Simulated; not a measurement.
# Angle-resolved view of monolayer T-GeI2, strain +2 %

How far below the vacuum do the levels of monolayer T-GeI2, strain +2 % lie, and where along the normal do they sit? Spin–orbit coupling is left out of the bands unless a step names it.

Method: DFT, PBEsol, plane-wave PAW, scalar-relativistic; PAW set soft_1.

## (1) Set-up

The cell holds 3 atoms: 2 I and 1 Ge. Its edges and angles: a = 4.213 Å, b = 4.213 Å, c = 18.395 Å, α = 90.0°, β = 90.0°, γ = 120.0°. It derives from GeI2. How the cell was made: sheets cut from a layered crystal; 1 sheet; biaxial strain (%): 2. Regions: L1, 1 atom (1 I); L2, 1 atom (1 Ge); L3, 1 atom (1 I). Vacuum lies along c.

As a file:

```cif
data_structure
_symmetry_space_group_name_H-M 'P 1'
_symmetry_Int_Tables_number 1
_cell_length_a 4.2126
_cell_length_b 4.2126
_cell_length_c 18.3950
_cell_angle_alpha 90.000
_cell_angle_beta 90.000
_cell_angle_gamma 120.000
_cell_volume 282.70
loop_
_atom_site_label
_atom_site_type_symbol
_atom_site_fract_x
_atom_site_fract_y
_atom_site_fract_z
_atom_site_occupancy
I1 I 0.33333 0.66667 0.59228 1
Ge2 Ge 0.00000 0.00000 0.50000 1
I3 I 0.66667 0.33333 0.40772 1
```

## (2) Relaxation

The cut or typed positions aren't at rest, and spectra shift with geometry, so the relaxation comes first. A dispersion term is on.

input.yaml

```yaml
crystal:
  lattice:
    - [4.2126, 0.0, 0.0]
    - [-2.1063, 3.6482186164, 0.0]
    - [0.0, 0.0, 18.395]
  atoms:
    - { symbol: I, position: [0.333333333, 0.666666667, 0.592280511] }
    - { symbol: Ge, position: [0.0, 0.0, 0.5] }
    - { symbol: I, position: [0.666666667, 0.333333333, 0.407719489] }
kpoints:
  mp_grid: { grid: [6, 6, 1] }
scf:
  occupations: { method: fermi_dirac, width: 0.02 }
  n_extra_bands: 8
hamiltonian:
  xc: pbesol
  pseudopotentials: { kind: paw, paw: { folder: soft_1 }, xc_functional: pbe }
  dispersion: d3bj
output:
  forces: true
  write_potential: true
  volumetric_format: []
relax:
  f_tol: 0.03
  max_steps: 45
```

Command:

```sh
$ dft run input.yaml --threads 4 --pin off --max-ram 11264MiB --backend cpu --events-out ev --progress --plain --runs-dir out
```

Numbers of over 12 decimals in the logs are rounded to 6 here.

Log:

```text
scf.n_extra_bands = 8 over 24 filled bands (N_el = 48.0): the run solves 32 bands
Engine: dft, x86_64-unknown-linux-gnu
Pseudopotentials: kind: paw
Pseudopotential: I, paw, valence charge 17, recommended cutoff 420 eV (normal), soft_1/I.paw
Pseudopotential: Ge, paw, valence charge 14, recommended cutoff 420 eV (normal), soft_1/Ge.paw
Functional definition: PBEsol
  exchange = pbesol_x
  correlation = pbesol_c
Crystal: 3 atoms, lattice volume = 282.703 Å³
Basis set: ecut = 420 eV, 5503 PW (Γ), exchange–correlation on 60×60×250 points (8 copies of the dense FFT grid, shifted against one another)
Bands: 32, of which v1, the nominal top of the filled ones, is band 24 counted from 1 (23 counted from 0)
Symmetry: 12 space group operations
Space group: P-3m1 (ITA 164), of the structure as read, at distance tolerance 6.6e-5 Å
k-points: 7 of 36
Non-local potential: I, projectors of the file, l = 0: 2, l = 1: 2, l = 2: 2, l = 3: 1
Non-local potential: Ge, projectors of the file, l = 0: 2, l = 1: 2, l = 2: 3, l = 3: 1
PAW form: soft (Blöchl's): semilocal exchange-correlation on the pseudo side does not see the compensation charge
PAW frozen core: I, regenerated for the run's functional, and the local potential with it (the file was generated under x = pbe(κ = 0.804, μ = 0.219515), c = pbe(β = 0.066725))
PAW frozen core: Ge, regenerated for the run's functional, and the local potential with it (the file was generated under x = pbe(κ = 0.804, μ = 0.219515), c = pbe(β = 0.066725))
PAW one-centre angular grid: I, 590 points (default); XC on 64 Gauss nodes
PAW one-centre angular grid: Ge, 590 points (default); XC on 64 Gauss nodes
Initial density: superposition of atomic densities (neutral atoms: chi_scale 0, normalization atom)
Initial wavefunctions: pseudopotential atomic-orbital guess
Functional: x = pbesol(κ = 0.804, μ = 0.123457), c = pbesol(β = 0.046)
iter 1 solved again at ethr=4.39e-4 eV; its pass at ethr=3.10e-3 eV (dr2=2.11e-1 eV) is discarded
SCF iter   1: F=—  HF=-19119.843766 eV  |F-HF|=—  |Δ(HF+E_count)|=         —  Δρ=6.86e-3  dr2=2.00e-1  ethr=4.39e-4  ⟨swp⟩=2.0  Hψ=1566  notcnv=0
preconditioner: auto → Resta (q_TF=auto, 2.030 Å⁻¹)  ε∞=1.8  [insulator: Δε(μ)=2.099 eV  Ē_g=10.482 eV  σ=0.020 eV  W_gap=1.00  n_scr=52 (ndim 8)  ℏωp=9.4 eV  f_vac=0.624  D(μ)=0.00/eV (n_scr^D=0)  ε∞_Penn≈1.8  vacuum switching on, ρ_ref=8.0e-3 e/Å³]
SCF iter   2: F=—  HF=-19119.803781 eV  |F-HF|=—  |Δ(HF+E_count)|=   4.00e-2  Δρ=3.20e-3  dr2=2.87e-2  ethr=4.17e-4  ⟨swp⟩=3.0  Hψ=383  notcnv=0
SCF iter   3: F=—  HF=-19119.801825 eV  |F-HF|=—  |Δ(HF+E_count)|=   1.96e-3  Δρ=1.35e-3  dr2=8.22e-3  ethr=5.98e-5  ⟨swp⟩=4.1  Hψ=441  notcnv=0  defer=21
SCF iter   4: F=—  HF=-19119.800727 eV  |F-HF|=—  |Δ(HF+E_count)|=   1.10e-3  Δρ=3.97e-4  dr2=3.17e-4  ethr=1.71e-5  ⟨swp⟩=3.0  Hψ=308  notcnv=0  defer=21
SCF iter   5: F=—  HF=-19119.800835 eV  |F-HF|=—  |Δ(HF+E_count)|=   1.08e-4  Δρ=9.46e-5  dr2=1.62e-5  ethr=6.60e-7  ⟨swp⟩=2.0  Hψ=235  notcnv=0  defer=21
SCF iter   6: F=-19119.800845 eV  HF=-19119.800846 eV  |F-HF|=6.64e-7  |Δ(HF+E_count)|=   1.12e-5  Δρ=1.59e-5  dr2=5.31e-7  ethr=3.38e-8  ⟨swp⟩=12.0  Hψ=1827  notcnv=0
SCF 1 converged in 6 iterations: F = -19119.800845 eV  dr2 = 5.31e-7
  greatest PAW one-centre occupation: 0.999 electrons in one spin orbital (limit 2), on the I atom at site 2 (counted from 0), in its partial waves of l = 2
relax step   1: F+E_penalty+E_count = -19119.80084541 eV  Δ(F+E_penalty+E_count) = +0.000e0 eV  max|allowed force component| = 6.700e-2 eV/Å  Δτ_max = 0.0000 Å  (6 SCF iters, dr2 threshold 2.25e-5 eV, accepted)
Initial density: handed on by an earlier stage of this run
Initial wavefunctions: those handed on with the density
iter 1 solved again at ethr=2.16e-6 eV; its pass at ethr=3.10e-3 eV (dr2=1.04e-3 eV) is discarded
SCF iter   1: F=—  HF=-19119.801930 eV  |F-HF|=—  |Δ(HF+E_count)|=         —  Δρ=3.87e-4  dr2=9.26e-4  ethr=2.16e-6  ⟨swp⟩=2.9  Hψ=777  notcnv=0  defer=23
preconditioner: auto → Resta (q_TF=auto, 2.030 Å⁻¹)  ε∞=1.8  [insulator: Δε(μ)=2.040 eV  Ē_g=10.321 eV  σ=0.020 eV  W_gap=1.00  n_scr=52 (ndim 8)  ℏωp=9.4 eV  f_vac=0.626  D(μ)=0.00/eV (n_scr^D=0)  ε∞_Penn≈1.8  vacuum switching on, ρ_ref=7.7e-3 e/Å³]
SCF iter   2: F=—  HF=-19119.801737 eV  |F-HF|=—  |Δ(HF+E_count)|=   1.93e-4  Δρ=1.61e-4  dr2=1.18e-4  ethr=1.93e-6  ⟨swp⟩=2.0  Hψ=268  notcnv=0  defer=23
SCF iter   3: F=—  HF=-19119.801714 eV  |F-HF|=—  |Δ(HF+E_count)|=   2.24e-5  Δρ=9.19e-5  dr2=1.83e-5  ethr=2.46e-7  ⟨swp⟩=3.0  Hψ=313  notcnv=0  defer=23
SCF iter   4: F=—  HF=-19119.801570 eV  |F-HF|=—  |Δ(HF+E_count)|=   1.44e-4  Δρ=2.49e-5  dr2=1.47e-6  ethr=3.81e-8  ⟨swp⟩=2.0  Hψ=250  notcnv=0  defer=23
SCF iter   5: F=-19119.801570 eV  HF=-19119.801570 eV  |F-HF|=2.96e-8  |Δ(HF+E_count)|=   2.68e-8  Δρ=3.85e-6  dr2=4.54e-8  ethr=2.08e-10  ⟨swp⟩=9.0  Hψ=1487  notcnv=0
SCF 2 converged in 5 iterations: F = -19119.801570 eV  dr2 = 4.54e-8
relax step   2: F+E_penalty+E_count = -19119.80157043 eV  Δ(F+E_penalty+E_count) = -7.250e-4 eV  max|allowed force component| = 3.448e-2 eV/Å  Δτ_max = 0.0227 Å  (5 SCF iters, accepted)
SCF iter   1: F=—  HF=-19119.801986 eV  |F-HF|=—  |Δ(HF+E_count)|=         —  Δρ=1.31e-4  dr2=1.05e-4  ethr=2.20e-6  ⟨swp⟩=4.0  Hψ=490  notcnv=0  defer=23
preconditioner: auto → Resta (q_TF=auto, 2.030 Å⁻¹)  ε∞=1.8  [insulator: Δε(μ)=2.017 eV  Ē_g=10.329 eV  σ=0.020 eV  W_gap=1.00  n_scr=52 (ndim 8)  ℏωp=9.4 eV  f_vac=0.627  D(μ)=0.00/eV (n_scr^D=0)  ε∞_Penn≈1.8  vacuum switching on, ρ_ref=7.7e-3 e/Å³]
SCF iter   2: F=—  HF=-19119.801973 eV  |F-HF|=—  |Δ(HF+E_count)|=   1.34e-5  Δρ=5.19e-5  dr2=1.17e-5  ethr=2.20e-7  ⟨swp⟩=2.0  Hψ=329  notcnv=0  defer=23
SCF iter   3: F=—  HF=-19119.801839 eV  |F-HF|=—  |Δ(HF+E_count)|=   1.33e-4  Δρ=2.98e-5  dr2=1.87e-6  ethr=2.44e-8  ⟨swp⟩=3.0  Hψ=357  notcnv=0  defer=23
SCF iter   4: F=—  HF=-19119.801839 eV  |F-HF|=—  |Δ(HF+E_count)|=   2.71e-7  Δρ=9.23e-6  dr2=1.96e-7  ethr=3.89e-9  ⟨swp⟩=2.0  Hψ=250  notcnv=0  defer=23
SCF iter   5: F=-19119.801839 eV  HF=-19119.801839 eV  |F-HF|=3.31e-9  |Δ(HF+E_count)|=   2.00e-8  Δρ=1.58e-6  dr2=7.44e-9  ethr=2.08e-10  ⟨swp⟩=9.9  Hψ=1338  notcnv=0
SCF 3 converged in 5 iterations: F = -19119.801839 eV  dr2 = 7.44e-9
relax step   3: F+E_penalty+E_count = -19119.80183904 eV  Δ(F+E_penalty+E_count) = -2.686e-4 eV  max|allowed force component| = 5.931e-4 eV/Å  Δτ_max = 0.0076 Å  (5 SCF iters, accepted)
NSCF: frozen V_eff on 7 k-points
the band table was solved once a step of the walk had ended and its energy, with any forces and stress, was formed, with the checks that follow a solve (1521 applications of the Hamiltonian). They found nothing against the state; the energy, forces and stress were not computed again (output.eigenvalues in the input reference)
WARN: The output density's exchange-correlation potential varies sharply where the density is thin. Do not read a vacuum level from v_tot or v_xc, or from such a field of the output density. On a cell that repeats whose density bears no net charge and no dipole along the vacuum's axis use v_es (v_loc + v_h of the components); under efield.dipole_correction with no amplitude use v_es + v_field, which holds any externa [...]
SCF converged after 5 iterations
Free energy (F): -19119.801839 eV
Harris-Foulkes:  -19119.801839 eV  (|F-HF|=3.31e-9)
Internal energy: -19119.801839 eV  (E = F + TS)
E sigma→0 (E₀):  -19119.801839 eV
Fermi energy:    -0.478961 eV
--- Per-component energies (eV) ---
  E_band       = -1282.949274
  E_kinetic    = 409.073948
  E_local      = -27495.030138  (includes V_loc(G=0)·N_el)
  E_nonlocal   = 446.286043
  E_hartree    = 13287.116253
  E_xc         = -285.808466
  E_vxc        = -286.844095  (∫ρ·V_xc dr)
  E_paw        = -11369.472866  (= ΣΔE_a)
  E_vpaw       = -930.663922  (= ΣTr[D̂ρ^β])
  E_aug_tail   = -0.004897  (compensation charges beyond the density's cutoff)
  E_ewald      = 5886.863810
  E_disp       = -0.567737  (pairwise vdW)
  E_core_change = 1.742210  (= ΣΔE_core)
  E_smearing   = -0.000000  (= −TS)
  E_closure    = 0.000000  (closes the sum)
  Σ components = -19119.801839   (vs F -19119.801839, Δ=0.00e0)
--- Forces (eV/Å), atoms counted from 1 ---
  atom   1  I      0.00000000    -0.00000000    -0.00059306
  atom   2  Ge     0.00000000    -0.00000000     0.00000000
  atom   3  I     -0.00000000     0.00000000     0.00059306
  max |Σ_I F_I| component: 1.08e-19 eV/Å
--- Band table (eV; the first three rows and the last of 7) ---
  k-point 0: bands = [... 20 lower, -2.6719, -2.4198, -2.4198, -2.0764, 0.5119, 1.2087, 1.2087, 3.7408, ... 4 higher]
  k-point 1: bands = [... 20 lower, -3.1764, -3.0004, -2.3376, -1.5078, 0.9839, 1.5508, 1.7289, 4.1013, ... 4 higher]
  k-point 2: bands = [... 20 lower, -3.7401, -2.8858, -2.5014, -2.1141, 1.3704, 2.0176, 2.3392, 3.8353, ... 4 higher]
  k-point 6: bands = [... 20 lower, -4.7091, -2.9716, -2.9716, -1.7690, 2.1662, 2.1662, 2.6513, 5.5246, ... 4 higher]
--- Relaxed structure (3 steps of the walk, 3 accepted, 0 SCFs on fresh bases) ---
  F+E_penalty+E_count = -19119.80183904 eV   max|allowed force component| = 5.931e-4 eV/Å
  atoms:
    - { symbol: I, position: [0.333333, 0.666667, 0.593096] }
    - { symbol: Ge, position: [0, 0, 0.500000] }
    - { symbol: I, position: [0.666667, 0.333333, 0.406904] }
```

Wall time 2.5 s (4 threads of Intel Xeon Platinum 8375C at 2.90GHz (Ice Lake), shared host); peak memory 0.63 GiB.

Relaxation path:

| step | energy less that of the first step (eV) | largest force component (eV/Å) |
| --- | --- | --- |
| 1 | 0.0000 | 0.0670 |
| 2 | -0.0007 | 0.0345 |
| 3 | -0.0010 | 0.0006 |

The run keeps the 12 symmetry operations that it works with, so distortions that break them were not tested.

The atoms that moved most (Å):

| atom | dx | dy | dz | length |
| --- | --- | --- | --- | --- |
| I3 | 0.000 | 0.000 | -0.015 | 0.015 |
| I1 | 0.000 | 0.000 | 0.015 | 0.015 |

Final coordinates:

```xyz
3
Lattice="4.2126 0.0000 0.0000 -2.1063 3.6482 0.0000 0.0000 0.0000 18.3950" Properties=species:S:1:pos:R:3
I     0.0000    2.4321   10.9100
Ge    0.0000    0.0000    9.1975
I     2.1063    1.2161    7.4850
```

Numbers from this step:

```
free energy                                                         : -19119.8018 eV
Fermi energy                                                        : -0.4790 eV
symmetry operations                                                 : 12
gap on the k-mesh                                                   : 2.020 eV
ionisation potential, upper face                                    : 5.827 eV
upper vacuum level less the lowest empty level (Kohn–Sham affinity) : 3.807 eV
ionisation potential, lower face                                    : 5.827 eV
```

The relaxation ends 0.3 meV an atom lower, with a largest force component of 5.9e-4 eV/Å.

## (3) Layer-resolved bands, DOS and potential

The main run: bands along the zone's path, the projected DOS and the planar potential.

input.yaml

```yaml
crystal:
  lattice:
    - [4.2126000002, 0.0, 0.0]
    - [-2.1063000001, 3.6482186162, 0.0]
    - [0.0, 0.0, 18.395]
  atoms:
    - { symbol: I, position: [0.3333333333, 0.6666666667, 0.5930963911] }
    - { symbol: Ge, position: [0.0, 0.0, 0.5] }
    - { symbol: I, position: [0.6666666667, 0.3333333333, 0.4069036089] }
kpoints:
  mp_grid: { grid: [6, 6, 1] }
scf:
  occupations: { method: fermi_dirac, width: 0.02 }
  n_extra_bands: 8
hamiltonian:
  xc: pbesol
  pseudopotentials: { kind: paw, paw: { folder: soft_1 }, xc_functional: pbe }
output:
  forces: true
  write_potential: true
  volumetric_format: []
  dos:
    projected: true
    de: 0.05
    e_range: [-30, 12]
    method: { smearing: { sigma: 0.12, scheme: gaussian } }
  eigenstates:
    kpoints:
      - [0.33333333, 0.33333333, 0.0]
      - [0.31666667, 0.31666667, 0.0]
      - [0.3, 0.3, 0.0]
      - [0.28333333, 0.28333333, 0.0]
      - [0.26666667, 0.26666667, 0.0]
      - [0.25, 0.25, 0.0]
      # [... 40 more points ...]
      - [0.36666667, 0.26666667, 0.0]
      - [0.35, 0.3, 0.0]
    e_range: [-8.0, 6.0]
    unfold:
      supercell_matrix: [[1, 0, 0], [0, 1, 0], [0, 0, 1]]
      layers:
        axis: 3
        edges: [0.189453, 0.430178, 0.467382, 0.532618, 0.569822, 0.810547]
```

Log:

```text
[...]
Crystal: 3 atoms, lattice volume = 282.703 Å³
Basis set: ecut = 420 eV, 5503 PW (Γ), exchange–correlation on 60×60×250 points (8 copies of the dense FFT grid, shifted against one another)
Bands: 32, of which v1, the nominal top of the filled ones, is band 24 counted from 1 (23 counted from 0)
Symmetry: 12 space group operations
[...]
k-points: 7 of 36
[...]
SCF iter   7: F=-19119.234102 eV  HF=-19119.234102 eV  |F-HF|=3.57e-8  |Δ(HF+E_count)|=   9.59e-8  Δρ=5.78e-6  dr2=8.72e-8  ethr=2.08e-10  ⟨swp⟩=18.7  Hψ=2195  notcnv=0
SCF 1 converged in 7 iterations: F = -19119.234102 eV  dr2 = 8.72e-8
[...]
NSCF: frozen V_eff on 48 k-points
[...]
SCF converged after 7 iterations
Free energy (F): -19119.234102 eV
[...]
Internal energy: -19119.234102 eV  (E = F + TS)
E sigma→0 (E₀):  -19119.234102 eV
Fermi energy:    -0.479236 eV
[...]
--- Forces (eV/Å), atoms counted from 1 ---
  atom   1  I      0.00000000    -0.00000000     0.04511621
  atom   2  Ge    -0.00000000     0.00000000     0.00000000
  atom   3  I      0.00000000     0.00000000    -0.04511621
  max |Σ_I F_I| component: 9.25e-18 eV/Å
--- Band table (eV; the first three rows and the last of 7) ---
  k-point 0: bands = [... 20 lower, -2.6721, -2.4201, -2.4201, -2.0767, 0.5116, 1.2084, 1.2084, 3.7408, ... 4 higher]
  k-point 1: bands = [... 20 lower, -3.1766, -3.0007, -2.3379, -1.5080, 0.9837, 1.5505, 1.7286, 4.1012, ... 4 higher]
  k-point 2: bands = [... 20 lower, -3.7404, -2.8860, -2.5017, -2.1144, 1.3702, 2.0174, 2.3389, 3.8350, ... 4 higher]
  k-point 6: bands = [... 20 lower, -4.7094, -2.9718, -2.9718, -1.7693, 2.1659, 2.1659, 2.6510, 5.5242, ... 4 higher]
```

Elapsed: 4.4 s, on 4 threads; peak memory 0.68 GiB; 16 s of CPU time.

In the SCF lines HF is the Harris–Foulkes energy and dr2 the Hartree energy of the density residual, in eV; the loop may stop once dr2 is under the threshold and the program's other checks hold. Hψ counts applications of the Hamiltonian.

Numbers from this step:

- free energy: -19119.2341 eV
- Fermi energy: -0.4792 eV
- zero of energy: valence-band maximum
- share of occupied states in no projected shell: 0.0037 of the occupied states in the window
- ionisation potential, upper face: 5.792 eV
- upper vacuum level less the lowest empty level (Kohn–Sham affinity): 3.808 eV
- ionisation potential, lower face: 5.792 eV
- gap on the path: 1.985 eV

A(k,E), total over k along the path and E. Zero: valence-band maximum.

Ten even steps from '0' (0.01 eV⁻¹) to '9' (5.30 eV⁻¹), each cell a mean:
```
345531000000000000112222223443
542235542000000023444433346555
001233344431112543222222321000
000000013455555332211111000000
000000000013331000000000000000
000000000000000000000000000000
000000000000000000000000000000
000000000000000000000000000000
111122222220002222000000000001
222110000013332111231000022222
001122224567975333335555521000
554323454468678853333333455555
001223322531113345321100000000
001221135100000121345555532000
233223530000000012100000134332
765432100000000000121000001357
011000000000000000001222222210
000000000000000000000000000000
000000000000000000000000000000
000000000000000000000000000000
000000000000000000000000000000
000000001122222210000000000000
```
Columns: k along the path (Å⁻¹) from 0 to 2.35; rows upwards: E (eV) from -6.67 to 4.27.

A(k,E), top over k along the path and E. Zero: valence-band maximum.

Ten even steps from '_' (0.00 eV⁻¹) to '@' (1.69 eV⁻¹), each cell a mean:
```
::------::..__________________________......::::::::::::--::
--::....::----::..______________..::::::::::::::::--==------
____..........::::::..______..::::..............::..________
________________..::::::::::::::......______________________
______________________........______________________________
____________________________________________________________
____________________________________________________________
____________________________________________________________
......::::::::::::::::______..::::::____________________....
::::::....__________..::::::........::::..________::::::::::
____....::::::--==++**##@@%%++--------==++**++++++::..______
++++==--::--==++====**##++######==----------======********++
____..::------::::==--......::--====--::..__________________
______::::..__::==..__________..::..::============--..______
::::::....::==::__________________::..__________..::----::::
++====----::________________________..::..__________..::==++
________________________________________..::::::::::::....__
____________________________________________________________
____________________________________________________________
____________________________________________________________
____________________________________________________________
____________________............____________________________
```
Columns: k along the path (Å⁻¹) from 0 to 2.35; rows upwards: E (eV) from -6.67 to 4.27.

[end of part 1 of 2]

[Logs are printed without paths, hosts, clocks, repeated set-up lines and the standing remarks that a program may print on its own settings, such as how far it seeks lower states.]

[Hosts, paths, dates, database ids (printed as entryN), source tags and the programs' standing remarks are cut or masked in the printed files.]

[Maps of the electrostatic potential energy from the program leave out the sawtooth potential of an applied field or a dipole correction, so their vacuum need not be flat; work functions include it.]
